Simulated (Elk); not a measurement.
## How BeSe absorbs and reflects light

Wanted: where BeSe starts to absorb, how strongly, and its refractive index. The cell comes from an older database entry, whose edges can differ from later determinations, mostly by under a per cent.

Main program and level: Elk 11.2.3 (patched build); DFT, PBE, all-electron APW+lo, Dirac cores, scalar-relativistic bands, independent-particle optical response without local fields.

The database entry behind the starting cell differs from later determinations by our own check (about 1.3 % short), so it need not match the best structure at ambient conditions.

## 1. Starting point

Symmetry: F-43m, No. 216, cubic system. The conventional cell has a = 5.070 Å, b = 5.070 Å, c = 5.070 Å, α = 90.00°, β = 90.00°, γ = 90.00°. Nearest to Se lie 4 Be at 2.20 Å. Nearest to Be lie 4 Se at 2.20 Å. Farther neighbours and most contacts between anions are not listed.

## 2. Ground state

First the ground state: is it a metal or has it a gap?

This step: DFT, PBE, all-electron APW+lo, Dirac cores, scalar-relativistic bands, ground state (Elk 11.2.3 (patched build)).

File elk.in:

```
tasks
  0
  120

xctype
  20

nempty
  14

lorbcnd
  .true.

rgkmax
  7.0

swidth
  0.0018375

maxscl
  100

epsengy
  1e-05

sppath
  './'

avec
  0.000000000000 4.790455725926 4.790455725926
  4.790455725926 0.000000000000 4.790455725926
  4.790455725926 4.790455725926 0.000000000000

atoms
  2
  'Se.in'
  1
  0.750000000000 0.750000000000 0.750000000000   0.000 0.000 0.000
  'Be.in'
  1
  0.000000000000 0.000000000000 0.000000000000   0.000 0.000 0.000

ngridk
  12 12 12
```

The run is started by

```bash
OMP_NUM_THREADS=4 elk
```

Numbers of over 12 decimals in the logs are rounded to 6 here.

What it wrote:

```text
┌─────────────────────────┐
│ Elk code version 11.2.3 │
└─────────────────────────┘

All units are atomic (Hartree, Bohr, etc.)

┌─────────────────────────────────────────────────┐
│ Ground-state run starting from atomic densities │
└─────────────────────────────────────────────────┘

Lattice vectors :
   0.000000000       4.790455726       4.790455726
   4.790455726       0.000000000       4.790455726
   4.790455726       4.790455726       0.000000000

Reciprocal lattice vectors :
 -0.6558024608      0.6558024608      0.6558024608
  0.6558024608     -0.6558024608      0.6558024608
  0.6558024608      0.6558024608     -0.6558024608

Unit cell volume      :    219.8672213
Brillouin zone volume :    1.128181873

Muffin-tin inner radius fraction :   0.1000000000E-01

Nuclei treated as point charges

Species : 1 (Se)
 parameters loaded from : Se.in
 name : selenium
 nuclear charge    :   -34.00000000
 electronic charge :    34.00000000
 atomic mass :    143935.2749
 muffin-tin radius :    2.342089345
 number of radial points in muffin-tin :    993
 inner part over the whole radius :   0.9889544465E-02
 number on inner part of muffin-tin    :    702
 approximate nuclear radius :   0.7785908700E-04
 number of mesh points to nuclear radius :    343
 atomic positions (lattice), magnetic fields (Cartesian) :
  1 :   0.00000000  0.00000000  0.00000000    0.00000000  0.00000000  0.00000000

Species : 2 (Be)
 parameters loaded from : Be.in
 name : beryllium
 nuclear charge    :   -4.000000000
 electronic charge :    4.000000000
 atomic mass :    16428.20280
 muffin-tin radius :    1.756567009
 number of radial points in muffin-tin :    593
 inner part over the whole radius :   0.9903761512E-02
 number on inner part of muffin-tin    :    403
 approximate nuclear radius :   0.4290726161E-04
 number of mesh points to nuclear radius :    156
 atomic positions (lattice), magnetic fields (Cartesian) :
  1 :   0.25000000  0.25000000  0.25000000    0.00000000  0.00000000  0.00000000

Total number of atoms per unit cell :    2
Total muffin-tin volume :    76.51743492
 ratio of muffin-tin to unit cell volume :   0.3480165641

Spin treatment :
 spin-unpolarised

Number of Bravais lattice symmetries :   48
Number of crystal symmetries         :   24
Crystal has no inversion symmetry
Complex Hermitian eigensolver will be used

k-point grid :     12    12    12
k-point offset :    0.000000000       0.000000000       0.000000000
k-point set is reduced with full crystal symmetry group
Total number of k-points :      116

Muffin-tin radius times maximum |G+k| :    7.000000000
 using average radius
Maximum |G+k| for APW functions       :    3.415753552
Maximum (1/2)|G+k|²                   :    5.833686163
Maximum |G| for potential and density :    12.00000000
Constant for pseudocharge density :    7
 order of it for each species :   14  14
 order of it for pair densities of each species (exact exchange by exxq0 0: 14) :   13   5
Radial integration step length :    1

G-vector grid sizes :     27    27    27
Number of G-vectors :     6375

Maximum angular momentum used for
 APW functions            :    8
 outer part of muffin-tin :    6
 inner part of muffin-tin :    2

Total nuclear charge    :   -38.00000000
Total core charge       :    20.00000000
Total valence charge    :    18.00000000
Total excess charge     :    0.000000000
Total electronic charge :    38.00000000

Effective Wigner radius, rₛ :    1.113686001

Number of empty states         :     28
Total number of valence states :     38
Total number of core states    :     20

Conduction state local-orbitals added automatically
Third-order local-orbitals added for an l without core states : F
Total number of local-orbitals :    117

Exchange-correlation functional :     20     0     0
 Perdew-Burke-Ernzerhof, Phys. Rev. Lett. 77, 3865 (1996)
 gradient requirement :    1
 generalised gradient approximation (GGA)

Smearing type :    3
 Fermi-Dirac
Smearing width :   0.1837500000E-02
Effective electronic temperature (K) :    580.2366081

Mixing type :    3
 Broyden mixing, J. Phys. A: Math. Gen. 17, L317 (1984)

Kohn-Sham potential initialised from atomic data

┌──────────────────────────────┐
│ Self-consistent loop started │
└──────────────────────────────┘

┌─────────────────┐
│ Loop number : 1 │
└─────────────────┘

Energies :
 Fermi                       :     0.98638646759979E-01
 sum of occupied eigenvalues :     -1417.4278944332
 electron kinetic            :      2502.8659134811
 core electron kinetic       :      2293.6008680271
 Coulomb                     :     -4857.2775149556
 Coulomb potential           :     -3798.3327809059
 nuclear-nuclear             :     -291.80861199376
 electron-nuclear            :     -5337.1601875915
 Hartree                     :      771.69128462965
 Madelung                    :     -2958.1111245027
 xc potential                :     -121.96102700845
 exchange                    :     -89.184966888910
 correlation                 :     -1.802382
 electron entropic           :    -0.37286609665902E-11
 total energy                :     -2445.3989508409

Density of states at Fermi energy :   0.5461762248E-07
 (states/Hartree/unit cell)

Estimated indirect band gap :   0.9260953588E-01
 from k-point 1 to k-point 58
Estimated direct band gap   :   0.1704792257
 at k-point 1

Charges :
 core                        :    20.00000000
 valence                     :    18.00000000
 interstitial                :    2.691434895
 muffin-tins (core leakage)
  species : 1 (Se)
   atom 1                    :    32.48771400     (  0.8710445988E-04)
  species : 2 (Be)
   atom 1                    :    2.820851106     (  0.1436612084E-02)
 total in muffin-tins        :    35.30856510
 total calculated charge     :    37.99853117
 total charge                :    38.00000000
 error                       :   0.1468831675E-02

┌─────────────────┐
│ Loop number : 2 │
└─────────────────┘

Energies :
 Fermi                       :     0.99605451270942E-01
 sum of occupied eigenvalues :     -1417.3932136162
 electron kinetic            :      2501.0375343041
 core electron kinetic       :      2292.5137758417
 Coulomb                     :     -4857.2810389247
 Coulomb potential           :     -3798.3230452293
 nuclear-nuclear             :     -291.80861199376
 electron-nuclear            :     -5337.1766154716
 Hartree                     :      771.70418854062
 Madelung                    :     -2958.1195163100
 xc potential                :     -120.10770269100
 exchange                    :     -89.185313608774
 correlation                 :     -1.802389
 electron entropic           :    -0.37289507534672E-11
 total energy                :     -2447.2312073937

Density of states at Fermi energy :   0.5461780869E-07
 (states/Hartree/unit cell)

Estimated indirect band gap :   0.9266214703E-01
 from k-point 1 to k-point 58
Estimated direct band gap   :   0.1705273962
 at k-point 1

Charges :
 core                        :    20.00000000
 valence                     :    18.00000000
 interstitial                :    2.691189917
 muffin-tins (core leakage)
  species : 1 (Se)
   atom 1                    :    32.48892764     (  0.8709177624E-04)
  species : 2 (Be)
   atom 1                    :    2.819882448     (  0.1436855622E-02)
 total in muffin-tins        :    35.30881008
 total calculated charge     :    37.99853048
 total charge                :    38.00000000
 error                       :   0.1469524512E-02

RMS change in Kohn-Sham potential (target) :    6.170491383     (  0.1000000000E-05)
Absolute change in total energy (target)   :    1.832256553     (  0.1000000000E-04)

[... 12 loops left out ...]

┌──────────────────┐
│ Loop number : 15 │
└──────────────────┘

Energies :
 Fermi                       :     0.212539
 sum of occupied eigenvalues :     -1412.9858211439
 electron kinetic            :      2503.1206358855
 core electron kinetic       :      2293.3788352750
 Coulomb                     :     -4857.1910531795
 Coulomb potential           :     -3797.7397086208
 nuclear-nuclear             :     -291.80861199376
 electron-nuclear            :     -5337.5387352463
 Hartree                     :      772.15629406060
 Madelung                    :     -2958.3211988691
 xc potential                :     -118.36674840862
 exchange                    :     -89.190445655393
 correlation                 :     -1.802950
 electron entropic           :    -0.37448364231676E-11
 total energy                :     -2445.0638134263

Density of states at Fermi energy :   0.5461774236E-07
 (states/Hartree/unit cell)

Estimated indirect band gap :   0.9320161024E-01
 from k-point 1 to k-point 58
Estimated direct band gap   :   0.1726455730
 at k-point 1

Charges :
 core                        :    20.00000000
 valence                     :    18.00000000
 interstitial                :    2.689747526
 muffin-tins (core leakage)
  species : 1 (Se)
   atom 1                    :    32.55025580     (  0.8670385602E-04)
  species : 2 (Be)
   atom 1                    :    2.759996672     (  0.1434215295E-02)
 total in muffin-tins        :    35.31025247
 total calculated charge     :    37.99850430
 total charge                :    38.00000000
 error                       :   0.1495703571E-02

RMS change in Kohn-Sham potential (target) :   0.1417335687E-06 (  0.1000000000E-05)
Absolute change in total energy (target)   :   0.8976186109E-05 (  0.1000000000E-04)

Convergence targets achieved

┌──────────────────┐
│ Loop number : 16 │
└──────────────────┘

Energies :
 Fermi                       :     0.212539
 sum of occupied eigenvalues :     -1412.9858207468
 electron kinetic            :      2503.1206356463
 core electron kinetic       :      2293.3788351376
 Coulomb                     :     -4857.1910530475
 Coulomb potential           :     -3797.7397084461
 nuclear-nuclear             :     -291.80861199376
 electron-nuclear            :     -5337.5387350985
 Hartree                     :      772.15629404478
 Madelung                    :     -2958.3211988245
 xc potential                :     -118.36674794704
 exchange                    :     -89.190445651038
 correlation                 :     -1.802950
 electron entropic           :    -0.37448363714148E-11
 total energy                :     -2445.0638135298

Density of states at Fermi energy :   0.5461774091E-07
 (states/Hartree/unit cell)

Estimated indirect band gap :   0.9320159540E-01
 from k-point 1 to k-point 58
Estimated direct band gap   :   0.1726455583
 at k-point 1

Charges :
 core                        :    20.00000000
 valence                     :    18.00000000
 interstitial                :    2.689747515
 muffin-tins (core leakage)
  species : 1 (Se)
   atom 1                    :    32.55025581     (  0.8670385632E-04)
  species : 2 (Be)
   atom 1                    :    2.759996671     (  0.1434215273E-02)
 total in muffin-tins        :    35.31025249
 total calculated charge     :    37.99850430
 total charge                :    38.00000000
 error                       :   0.1495703507E-02

┌──────────────────────────────┐
│ Self-consistent loop stopped │
└──────────────────────────────┘

Warning : core states of species 2 leak from the muffin-tin :   0.1434215273E-02

Wrote STATE.OUT
```

Elapsed: 21 s, on 4 threads of Arm Neoverse V1, shared host; peak memory 0.09 GiB; 76 s of CPU time.

Numbers from this step:

| Quantity | Value |
| --- | --- |
| total energy | -2445 Ha |
| Fermi energy | 5.783 eV |
| DOS at the Fermi level | 2.01e-9 states/eV/cell |
| gap on the k-mesh | 2.536 eV |
| direct gap on the mesh | 4.698 eV |

There is a gap, 2.54 eV on this mesh (points off the mesh can give less), so no carriers' term is needed.

## 3. Independent particles

With the density converged, the vertical transitions are summed over the zone.

This step: DFT, PBE, all-electron APW+lo, Dirac cores, scalar-relativistic bands, independent-particle optical response without local fields (Elk 11.2.3 (patched build)).

Changes to elk.in since step 2:

```diff
@@ -1,4 +1,6 @@
 tasks
-  0
-  120
+  121
+
+optcomp
+  1 1
 
@@ -17,9 +19,7 @@
 swidth
-  0.0018375
+  0.0055124
 
-maxscl
-  100
-
-epsengy
-  1e-05
+wplot
+  400 100 0
+  0.0 0.80849
```

The run is started by

```bash
OMP_NUM_THREADS=4 elk
```

What it wrote:

```text
┌─────────────────────────────────┐
│ Elk code version 11.2.3 started │
└─────────────────────────────────┘

Info(readinput): the functional depends on the density's gradient
 muffin-tin radial points multiplied by    2.00000
 (not where nrmtscf is given)

┌────────────────────┐
│ Current task : 121 │
└────────────────────┘
Info(checkmt): changed muffin-tin radius of species 1 (Se) from   2.4000 to   2.3421
Info(checkmt): changed muffin-tin radius of species 2 (Be) from   1.8000 to   1.7566

Info(findsymcrys): atomic basis shift (lattice) :
  0.2500000000      0.2500000000      0.2500000000
See GEOMETRY.OUT for new atomic positions

Info(dielectric):
 dielectric tensor written to EPSILON_ij.OUT
 optical conductivity written to SIGMA_ij.OUT
 for components
  i = 1, j = 1

┌──────────────────┐
│ Elk code stopped │
└──────────────────┘
```

It took 2.2 s on 4 threads; peak memory 0.04 GiB; 8.6 s of CPU time.

Read-outs, printed or worked out from the files:

| Item | Value |
| --- | --- |
| electronic dielectric constant ε∞, mean over x, y and z (by symmetry where fewer were run) | 6.494 |
| main peak of Im epsilon, first axis | 6.257 eV |

Values under the direct gap are tails of Lorentzian lines. Table of Im ε, E ∥ x by photon energy; read off at these points:

photon energy (eV), Im ε, E ∥ x and a bar:
```
     0.00        0.0 
     0.50        0.0 
     1.00        0.0 
     1.50        0.1 
     2.00        0.1 
     2.50        0.1 
     3.00        0.2 
     3.50        0.3 
     4.00        0.5 #
     4.50        1.1 ##
     5.00        4.6 #######
     5.50       10.6 ###############
     6.00       18.9 ###########################
     6.27       21.1 ##############################
     6.50       15.9 #######################
     7.00       16.1 #######################
     7.50        9.2 #############
     8.00        6.8 ##########
     8.50        5.8 ########
     9.00        5.5 ########
     9.50        3.9 ######
    10.00        2.0 ###
    10.50        1.7 ##
    11.00        2.6 ####
    11.50        2.2 ###
    12.00        1.4 ##
    12.50        1.3 ##
    13.00        1.4 ##
    13.50        1.0 #
    14.00        0.8 #
    14.50        0.9 #
    15.00        0.8 #
    15.50        0.5 #
    16.00        0.6 #
    16.50        0.6 #
    17.00        0.5 #
    17.50        0.5 #
    18.00        0.4 #
    18.50        0.4 #
    19.00        0.4 #
    19.50        0.3 
    20.00        0.3 
    20.50        0.3 
    21.00        0.2 
    21.50        0.2
```

(Continued in part 2 of 2.)

[Machine, clock and banner lines and Python warnings are left out of the logs.]

[Logs are printed without paths, hosts, clocks, repeated set-up lines and the standing remarks that a program may print on its own settings, such as how far it seeks lower states.]

[Hosts, paths, dates, database ids (printed as entryN), source tags and the programs' standing remarks are cut or masked in the printed files.]
